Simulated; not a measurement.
# A homologous series of junctions, from (CH2)3 chain with amine ends, between Au (111) faces with adatoms

Wanted: G and thermopower along the series, and a fit against length.

The experiment to be reproduced. Break junctions of alkanediamines with 2 to 8 carbons on gold gave a decay constant of 0.91 ± 0.03 per methylene group (Venkataraman et al., Nano Lett. (2006), arXiv:cond-mat/0603281).

Method: DFT PBE, plane waves, PAW; relaxation of a junction, electrodes held but for their tips, in the first sound run; inputs show where later runs differ.

## (1) Set-up

The cell holds 89 atoms: 74 Au, 2 N, 3 C and 10 H. Its edges and angles: a = 8.825 Å, b = 8.825 Å, c = 29.708 Å, α = 90.0°, β = 90.0°, γ = 60.0°. Electrodes: Au (111) 3x3 face with an adatom; the apex atoms were set 8.428 Å apart; the free molecule is NCCCN. Regions: lower lead, 37 atoms (37 Au); bridge, 15 atoms (2 N, 3 C and 10 H); upper lead, 37 atoms (37 Au). The structure is stacked along c, and the current runs across the ab planes.

## (2) Relaxing the junction, 89 atoms, molecule alkane C3, amine ends, units 3

The bridge and the electrodes' tips relax, while 72 atoms stay at the lead's spacing, so that the ends still repeat as a lead.

Contents of input.yaml:

```yaml
crystal:
  lattice:
    - [8.8246926292, 0.0, 0.0]
    - [4.4123463146, 7.6424079975, 0.0]
    - [0.0, 0.0, 29.7081579927]
  atoms:
    - { symbol: Au, position: [0.722222222, 0.722222222, 0.0] }
    - { symbol: Au, position: [0.722222222, 0.055555556, 0.0] }
    - { symbol: Au, position: [0.722222222, 0.388888889, 0.0] }
    - { symbol: Au, position: [0.055555556, 0.722222222, 0.0] }
    - { symbol: Au, position: [0.055555556, 0.055555556, 0.0] }
    - { symbol: Au, position: [0.055555556, 0.388888889, 0.0] }
    - { symbol: Au, position: [0.388888889, 0.722222222, 0.0] }
    - { symbol: Au, position: [0.388888889, 0.055555556, 0.0] }
    - { symbol: Au, position: [0.388888889, 0.388888889, 0.0] }
    - { symbol: Au, position: [0.833333333, 0.833333333, 0.08084571] }
    - { symbol: Au, position: [0.833333333, 0.166666667, 0.08084571] }
    - { symbol: Au, position: [0.833333333, 0.5, 0.08084571] }
    - { symbol: Au, position: [0.166666667, 0.833333333, 0.08084571] }
    - { symbol: Au, position: [0.166666667, 0.166666667, 0.08084571] }
    - { symbol: Au, position: [0.166666667, 0.5, 0.08084571] }
    - { symbol: Au, position: [0.5, 0.833333333, 0.08084571] }
    - { symbol: Au, position: [0.5, 0.166666667, 0.08084571] }
    - { symbol: Au, position: [0.5, 0.5, 0.08084571] }
    - { symbol: Au, position: [0.944444444, 0.944444444, 0.16169142] }
    - { symbol: Au, position: [0.944444444, 0.277777778, 0.16169142] }
    - { symbol: Au, position: [0.944444444, 0.611111111, 0.16169142] }
    - { symbol: Au, position: [0.277777778, 0.944444444, 0.16169142] }
    - { symbol: Au, position: [0.277777778, 0.277777778, 0.16169142] }
    - { symbol: Au, position: [0.277777778, 0.611111111, 0.16169142] }
    - { symbol: Au, position: [0.611111111, 0.944444444, 0.16169142] }
    - { symbol: Au, position: [0.611111111, 0.277777778, 0.16169142] }
    - { symbol: Au, position: [0.611111111, 0.611111111, 0.16169142] }
    - { symbol: Au, position: [0.055555556, 0.055555556, 0.242537129] }
    - { symbol: Au, position: [0.055555556, 0.388888889, 0.242537129] }
    - { symbol: Au, position: [0.055555556, 0.722222222, 0.242537129] }
    - { symbol: Au, position: [0.388888889, 0.055555556, 0.242537129] }
    - { symbol: Au, position: [0.388888889, 0.388888889, 0.242537129] }
    - { symbol: Au, position: [0.388888889, 0.722222222, 0.242537129] }
    - { symbol: Au, position: [0.722222222, 0.055555556, 0.242537129] }
    - { symbol: Au, position: [0.722222222, 0.388888889, 0.242537129] }
    - { symbol: Au, position: [0.722222222, 0.722222222, 0.242537129] }
    - { symbol: Au, position: [0.5, 0.5, 0.31772364] }
    - { symbol: "N", position: [0.345800035, 0.499999202, 0.37654903] }
    - { symbol: C, position: [0.438542146, 0.49999922, 0.417217899] }
    - { symbol: C, position: [0.340186571, 0.499998874, 0.45957714] }
    - { symbol: C, position: [0.438542224, 0.499999125, 0.501936387] }
    - { symbol: "N", position: [0.345799907, 0.49999942, 0.542605264] }
    - { symbol: H, position: [0.329538213, 0.393464755, 0.376509014] }
    - { symbol: H, position: [0.223003552, 0.606533212, 0.376509098] }
    - { symbol: H, position: [0.569824531, 0.384556717, 0.416787716] }
    - { symbol: H, position: [0.454381484, 0.615442039, 0.416787784] }
    - { symbol: H, position: [0.324063941, 0.384453831, 0.459577129] }
    - { symbol: H, position: [0.20851867, 0.615543648, 0.459577135] }
    - { symbol: H, position: [0.569824542, 0.384556517, 0.502366592] }
    - { symbol: H, position: [0.45438176, 0.615441844, 0.502366494] }
    - { symbol: H, position: [0.223003503, 0.606533574, 0.542645178] }
    - { symbol: H, position: [0.329537773, 0.393465159, 0.542645285] }
    - { symbol: Au, position: [0.5, 0.5, 0.601430651] }
    - { symbol: Au, position: [0.277777778, 0.277777778, 0.676617161] }
    - { symbol: Au, position: [0.277777778, 0.611111111, 0.676617161] }
    - { symbol: Au, position: [0.277777778, 0.944444444, 0.676617161] }
    - { symbol: Au, position: [0.611111111, 0.277777778, 0.676617161] }
    - { symbol: Au, position: [0.611111111, 0.611111111, 0.676617161] }
    - { symbol: Au, position: [0.611111111, 0.944444444, 0.676617161] }
    - { symbol: Au, position: [0.944444444, 0.277777778, 0.676617161] }
    - { symbol: Au, position: [0.944444444, 0.611111111, 0.676617161] }
    - { symbol: Au, position: [0.944444444, 0.944444444, 0.676617161] }
    - { symbol: Au, position: [0.388888889, 0.388888889, 0.757462871] }
    - { symbol: Au, position: [0.388888889, 0.722222222, 0.757462871] }
    - { symbol: Au, position: [0.388888889, 0.055555556, 0.757462871] }
    - { symbol: Au, position: [0.722222222, 0.388888889, 0.757462871] }
    - { symbol: Au, position: [0.722222222, 0.722222222, 0.757462871] }
    - { symbol: Au, position: [0.722222222, 0.055555556, 0.757462871] }
    - { symbol: Au, position: [0.055555556, 0.388888889, 0.757462871] }
    - { symbol: Au, position: [0.055555556, 0.722222222, 0.757462871] }
    - { symbol: Au, position: [0.055555556, 0.055555556, 0.757462871] }
    - { symbol: Au, position: [0.5, 0.5, 0.83830858] }
    - { symbol: Au, position: [0.5, 0.833333333, 0.83830858] }
    - { symbol: Au, position: [0.5, 0.166666667, 0.83830858] }
    - { symbol: Au, position: [0.833333333, 0.5, 0.83830858] }
    - { symbol: Au, position: [0.833333333, 0.833333333, 0.83830858] }
    - { symbol: Au, position: [0.833333333, 0.166666667, 0.83830858] }
    - { symbol: Au, position: [0.166666667, 0.5, 0.83830858] }
    - { symbol: Au, position: [0.166666667, 0.833333333, 0.83830858] }
    - { symbol: Au, position: [0.166666667, 0.166666667, 0.83830858] }
    - { symbol: Au, position: [0.611111111, 0.611111111, 0.91915429] }
    - { symbol: Au, position: [0.611111111, 0.944444444, 0.91915429] }
    - { symbol: Au, position: [0.611111111, 0.277777778, 0.91915429] }
    - { symbol: Au, position: [0.944444444, 0.611111111, 0.91915429] }
    - { symbol: Au, position: [0.944444444, 0.944444444, 0.91915429] }
    - { symbol: Au, position: [0.944444444, 0.277777778, 0.91915429] }
    - { symbol: Au, position: [0.277777778, 0.611111111, 0.91915429] }
    - { symbol: Au, position: [0.277777778, 0.944444444, 0.91915429] }
    - { symbol: Au, position: [0.277777778, 0.277777778, 0.91915429] }
kpoints:
  mp_grid: { grid: [2, 2, 1] }
scf:
  occupations: { method: fermi_dirac, width: 0.1 }
hamiltonian:
  xc: pbe
relax:
  constraints:
    - { sites: [0, 1, 2, 3, 4, 5, 6, 7, 8, 9, 10, 11, 12, 13, 14, 15, 16, 17, 18, 19, 20, 21, 22, 23, 24, 25, 26, 27, 28, 29, 30, 31, 32, 33, 34, 35, 53, 54, 55, 56, 57, 58, 59, 60, 61, 62, 63, 64, 65, 66, 67, 68, 69, 70, 71, 72, 73, 74, 75, 76, 77, 78, 79, 80, 81, 82, 83, 84, 85, 86, 87, 88] }
  f_tol: 0.05
  max_steps: 35
```

Started as:

```bash
$ dft run input.yaml --threads 16 --pin off --max-ram 61440MiB --backend cuda --events-out ev --progress --plain --runs-dir out --max-vram 78GiB
```

Numbers of over 12 decimals in the logs are rounded to 6 here.

The program printed:

```text
Warning: the atoms were moved onto the symmetric positions of the space group found under crystal.symmetry.tolerance 1.0e-5 (fractional; no operation is sought that the atoms, as they stand in a round, miss by more than twice it, and no atom is moved by as much as it), and the run uses the moved positions. Before a round's move an operation carried an atom to 1.74e-5 Å from where it should land, the largest such dist [...]
[...]
SCF 1 converged in 7 iterations: F = -974723.680690 eV  dr2 = 7.92e-6
[...]
SCF 2 converged in 6 iterations: F = -974723.820070 eV  dr2 = 3.00e-6
[...]
SCF 3 converged in 5 iterations: F = -974723.911963 eV  dr2 = 5.63e-6
[...]
SCF 4 converged in 7 iterations: F = -974723.904337 eV  dr2 = 4.11e-8
[...]
SCF 5 converged in 7 iterations: F = -974723.926431 eV  dr2 = 1.82e-8
[...]
SCF 6 converged in 7 iterations: F = -974723.928840 eV  dr2 = 6.53e-9
[...]
SCF 7 converged in 6 iterations: F = -974723.929944 eV  dr2 = 6.09e-8
[...]
SCF 8 converged in 7 iterations: F = -974723.930681 eV  dr2 = 8.28e-9
[...]
SCF converged after 7 iterations
[...]
- { symbol: Au, position: [0.388889, 0.055556, 0.242537] }
    - { symbol: Au, position: [0.388888889, 0.388889, 0.242537] }
    - { symbol: Au, position: [0.388889, 0.722222, 0.242537] }
    - { symbol: Au, position: [0.722222, 0.055556, 0.242537] }
    - { symbol: Au, position: [0.722222, 0.388889, 0.242537] }
    - { symbol: Au, position: [0.722222, 0.722222, 0.242537] }
    - { symbol: Au, position: [0.516632, 0.488139, 0.314217] }
    - { symbol: N, position: [0.356291, 0.515963, 0.374662] }
    - { symbol: C, position: [0.442832, 0.504984, 0.417842] }
    - { symbol: C, position: [0.344774, 0.5, 0.459577] }
    - { symbol: C, position: [0.447815, 0.495016, 0.501313] }
    - { symbol: N, position: [0.372254, 0.484037, 0.544492] }
    - { symbol: H, position: [0.326675, 0.418164, 0.371411] }
    - { symbol: H, position: [0.241284, 0.631803, 0.371304] }
    - { symbol: H, position: [0.573084, 0.387159, 0.416689] }
    - { symbol: H, position: [0.464298, 0.617295, 0.419413] }
    - { symbol: H, position: [0.328668, 0.383973, 0.458554] }
    - { symbol: H, position: [0.212641, 0.616027, 0.460600] }
    - { symbol: H, position: [0.581593, 0.382705, 0.499741] }
    - { symbol: H, position: [0.460243, 0.612841, 0.502465] }
    - { symbol: H, position: [0.244840, 0.581836, 0.547744] }
    - { symbol: H, position: [0.373087, 0.368197, 0.547850] }
    - { symbol: Au, position: [0.504770, 0.511861, 0.604937] }
    - { symbol: Au, position: [0.277778, 0.277778, 0.676617] }
    - { symbol: Au, position: [0.277777778, 0.611111, 0.676617] }
    - { symbol: Au, position: [0.277778, 0.944444, 0.676617] }
    - { symbol: Au, position: [0.611111, 0.277778, 0.676617] }
    - { symbol: Au, position: [0.611111111, 0.611111, 0.676617] }
    - { symbol: Au, position: [0.611111, 0.944444, 0.676617] }
    - { symbol: Au, position: [0.944444, 0.277778, 0.676617] }
    - { symbol: Au, position: [0.944444, 0.611111, 0.676617] }
    - { symbol: Au, position: [0.944444, 0.944444, 0.676617] }
    - { symbol: Au, position: [0.388888889, 0.388889, 0.757463] }
    - { symbol: Au, position: [0.388889, 0.722222, 0.757463] }
    - { symbol: Au, position: [0.388889, 0.055556, 0.757463] }
    - { symbol: Au, position: [0.722222, 0.388889, 0.757463] }
    - { symbol: Au, position: [0.722222, 0.722222, 0.757463] }
    - { symbol: Au, position: [0.722222, 0.055556, 0.757463] }
    - { symbol: Au, position: [0.055556, 0.388889, 0.757463] }
    - { symbol: Au, position: [0.055556, 0.722222, 0.757463] }
    - { symbol: Au, position: [0.055556, 0.055556, 0.757463] }
    - { symbol: Au, position: [0.500000, 0.5, 0.838309] }
    - { symbol: Au, position: [0.5, 0.833333, 0.838309] }
    - { symbol: Au, position: [0.5, 0.166667, 0.838309] }
    - { symbol: Au, position: [0.833333, 0.5, 0.838309] }
    - { symbol: Au, position: [0.833333, 0.833333, 0.838309] }
    - { symbol: Au, position: [0.833333, 0.166667, 0.838309] }
    - { symbol: Au, position: [0.166667, 0.5, 0.838309] }
    - { symbol: Au, position: [0.166667, 0.833333, 0.838309] }
    - { symbol: Au, position: [0.166667, 0.166667, 0.838309] }
    - { symbol: Au, position: [0.611111111, 0.611111, 0.919154] }
    - { symbol: Au, position: [0.611111, 0.944444, 0.919154] }
    - { symbol: Au, position: [0.611111, 0.277778, 0.919154] }
    - { symbol: Au, position: [0.944444, 0.611111, 0.919154] }
    - { symbol: Au, position: [0.944444, 0.944444, 0.919154] }
    - { symbol: Au, position: [0.944444, 0.277778, 0.919154] }
    - { symbol: Au, position: [0.277777778, 0.611111, 0.919154] }
    - { symbol: Au, position: [0.277778, 0.944444, 0.919154] }
    - { symbol: Au, position: [0.277778, 0.277778, 0.919154] }
```

Elapsed: 13 s, on 1 × NVIDIA GB200 with 16 threads of Arm Neoverse V2, shared host; peak memory 1.8 GiB; 35 s of CPU time.

Relaxation path:

| step | energy less that of the first step (eV) | largest force component (eV/Å) |
| --- | --- | --- |
| 1 | 0.0000 | 1.0024 |
| 2 | -0.1394 | 0.9472 |
| 3 | -0.2313 | 0.1212 |
| 4 | -0.2236 | 0.5982 |
| 5 | -0.2457 | 0.0607 |
| 6 | -0.2481 | 0.0458 |
| 7 | -0.2493 | 0.0275 |
| 8 | -0.2500 | 0.0246 |

Relaxation step 4 was tried and not accepted.

The atoms that moved most (Å):

| atom | dx | dy | dz | length |
| --- | --- | --- | --- | --- |
| H44 | 0.273 | 0.193 | -0.155 | 0.368 |
| H52 | 0.273 | -0.193 | 0.155 | 0.368 |
| H43 | 0.084 | 0.189 | -0.151 | 0.256 |
| H51 | 0.084 | -0.189 | 0.151 | 0.256 |
| N38 | 0.163 | 0.122 | -0.056 | 0.211 |
| N42 | 0.163 | -0.122 | 0.056 | 0.211 |
| Au37 | 0.094 | -0.091 | -0.104 | 0.167 |
| Au53 | 0.094 | 0.091 | 0.104 | 0.167 |

Numbers from this step:

```yaml
energy_at_zero_smearing: -974723.3313 eV
```

The largest force component on a free atom ends at 0.025 eV/Å, under the limit of 0.05. The apex atoms end 8.64 Å apart, and their nearest bridge atoms lie at 2.22 Å (Au–N) and 2.22 Å (Au–N).

(Part 1 of 4 ends here.)

[Logs are printed without paths, hosts, clocks, repeated set-up lines and the standing remarks that a program may print on its own settings, such as how far it seeks lower states.]

[Hosts, paths, dates, database ids (printed as entryN), source tags and the programs' standing remarks are cut or masked in the printed files.]
